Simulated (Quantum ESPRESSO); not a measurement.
AgClO4 (I-42m), O K edge of atom 3, with 1 Cl at 1.44 Å (terminal, site symmetry m). Method: Quantum ESPRESSO XSpectra, PBEsol, full core hole (charged cell), 12-atom cell with 5.0 Å between holes, 5×5×4 k points, dipole transitions, Lorentzian half width 0.3 eV up to 4 eV, rising linearly to 2.5 eV at 25 eV (counted from xe0, 0.9 eV below the zero used here).

```
Ag Cl O
1.0
    -2.48800    2.48800    3.37300
     2.48800   -2.48800    3.37300
     2.48800    2.48800   -3.37300
Ag Cl O
1 1 4
Cartesian
  0.0000 0.0000 3.3730
  0.0000 0.0000 0.0000
  1.6655 -1.6655 2.5237
  1.6655 1.6655 4.2223
  -1.6655 1.6655 2.5237
  0.8225 0.8225 0.8493
```

Energy from the lowest empty level; a common scale on which the isotropic spectrum has a mean of 1 over the first 20 eV.

| E (eV) | curve 1 | curve 2 |
| --- | --- | --- |
| -2.0 | 0.09 | 0.08 |
| -1.0 | 0.19 | 0.17 |
| 0.0 | 0.75 | 0.61 |
| 1.0 | 4.53 | 4.09 |
| 2.0 | 3.00 | 2.44 |
| 3.0 | 2.47 | 3.72 |
| 4.0 | 0.83 | 0.93 |
| 5.0 | 0.62 | 0.63 |
| 6.0 | 0.57 | 0.63 |
| 7.0 | 0.80 | 0.68 |
| 8.0 | 0.83 | 0.62 |
| 9.0 | 0.57 | 0.63 |
| 10.0 | 0.56 | 0.79 |
| 11.0 | 0.65 | 0.91 |
| 12.0 | 0.72 | 0.90 |
| 13.0 | 0.70 | 0.75 |
| 14.0 | 0.63 | 0.63 |
| 15.0 | 0.60 | 0.56 |
| 16.0 | 0.58 | 0.55 |
| 17.0 | 0.60 | 0.58 |
| 18.0 | 0.65 | 0.62 |
| 19.0 | 0.69 | 0.66 |
| 20.0 | 0.72 | 0.67 |
| 21.0 | 0.73 | 0.67 |
| 22.0 | 0.71 | 0.65 |
| 23.0 | 0.68 | 0.62 |
| 24.0 | 0.64 | 0.60 |
| 25.0 | 0.60 | 0.57 |
| 26.0 | 0.57 | 0.56 |
| 27.0 | 0.54 | 0.55 |
| 28.0 | 0.53 | 0.55 |
| 29.0 | 0.52 | 0.54 |
| 30.0 | 0.52 | 0.54 |
| 31.0 | 0.51 | 0.53 |
| 32.0 | 0.51 | 0.54 |

Q: The curves are for the electric vector along different Cartesian axes of the cell as given, averaged over the symmetry-equivalent atoms. Which is which?

Curve 1: along z (c), main maxima 1.0 eV (4.54), 1.9 eV (3.09) and 3.0 eV (2.47). Curve 2: along x (⊥ c) (the other in-plane axis gives the same curve within 3 %), main maxima 1.0 eV (4.10), 1.9 eV (2.50) and 3.0 eV (3.72). A K edge sees empty p states on the absorber. Each direction probes the empty orbitals that point along it. The holes are only 5.0 Å apart, so the shape is probably not converged with cell size; no larger cell was run here. The structure is a published determination, not relaxed.

Measured cost of this study's runs, whether or not they are used above (PBEsol, AgClO4), on shared hosts:

| program | run | atoms | k-mesh | cutoff | core hole | hardware | runs | wall time |
| --- | --- | --- | --- | --- | --- | --- | --- | --- |
| Quantum ESPRESSO's pw.x | SCF | 6 | 8×8×8 | 50 Ry | – | 4 MPI ranks of Arm Neoverse V2 | 1 | 1.8 min |
| Quantum ESPRESSO's xspectra.x | absorption spectrum | 6 | 6×6×6 | 50 Ry | – | 4 MPI ranks of Arm Neoverse V2 | 1 | 1.9 min |
| Quantum ESPRESSO's xspectra.x | a stored spectrum broadened anew | 6 | 6×6×6 | 50 Ry | – | 1 thread of Arm Neoverse V2 | 1 | 5.5 s |
| Quantum ESPRESSO's pw.x | SCF | 12 | 4×4×3 | 50 Ry | – | 4 MPI ranks of Arm Neoverse V2 | 1 | 59 s |
| Quantum ESPRESSO's ld1.x | pseudopotential | 12 | – | – | FCH | 1 thread of Arm Neoverse V2 | 1 | 0.6 s |
| Quantum ESPRESSO's pw.x | SCF | 12 | 4×4×3 | 50 Ry | FCH | 4 MPI ranks of Arm Neoverse V2 | 1 | 68 s |
| Quantum ESPRESSO's xspectra.x | absorption spectrum | 12 | 5×5×4 | 50 Ry | FCH | 4 MPI ranks of Arm Neoverse V2 | 1 | 2 min |
| Quantum ESPRESSO's xspectra.x | a stored spectrum broadened anew | 12 | 5×5×4 | 50 Ry | FCH | 1 thread of Arm Neoverse V2 | 1 | 3 s |
| Quantum ESPRESSO's xspectra.x | absorption spectrum (altered settings) | 12 | 5×5×4 | 50 Ry | FCH | 4 MPI ranks of Arm Neoverse V2 | 2 | 82 s to 2 min each |
| Quantum ESPRESSO's pw.x | SCF | 6 | 5×5×5 | 50 Ry | – | 4 MPI ranks of Arm Neoverse V2 | 1 | 20 s |
| Quantum ESPRESSO's pw.x | SCF | 6 | 5×5×5 | 50 Ry | FCH | 4 MPI ranks of Arm Neoverse V2 | 1 | 31 s |
| Quantum ESPRESSO's xspectra.x | absorption spectrum | 6 | 6×6×6 | 50 Ry | FCH | 4 MPI ranks of Arm Neoverse V2 | 1 | 1.7 min |

Each time is that of one step. Some steps read the files of earlier runs, which need not all be listed here.

[Banner, clock and machine lines of the logs are left out without a mark of their own.]

[Logs are printed without paths, hosts, clocks, repeated set-up lines and the standing remarks that a program may print on its own settings, such as how far it seeks lower states.]

[Hosts, paths, dates, database ids (printed as entryN), source tags and the programs' standing remarks are cut or masked in the printed files.]

[Lists of maxima count a maximum above −3 eV only where it reaches 4 % of the highest in the window and stands out from its surroundings by 2 % of it (1.5 % where it reaches 55 %); shoulders and weaker maxima are passed over, and of the rest the first, up to two pre-edge ones and the few strongest are named.]

[This study's Quantum ESPRESSO runs used version 7.5.]
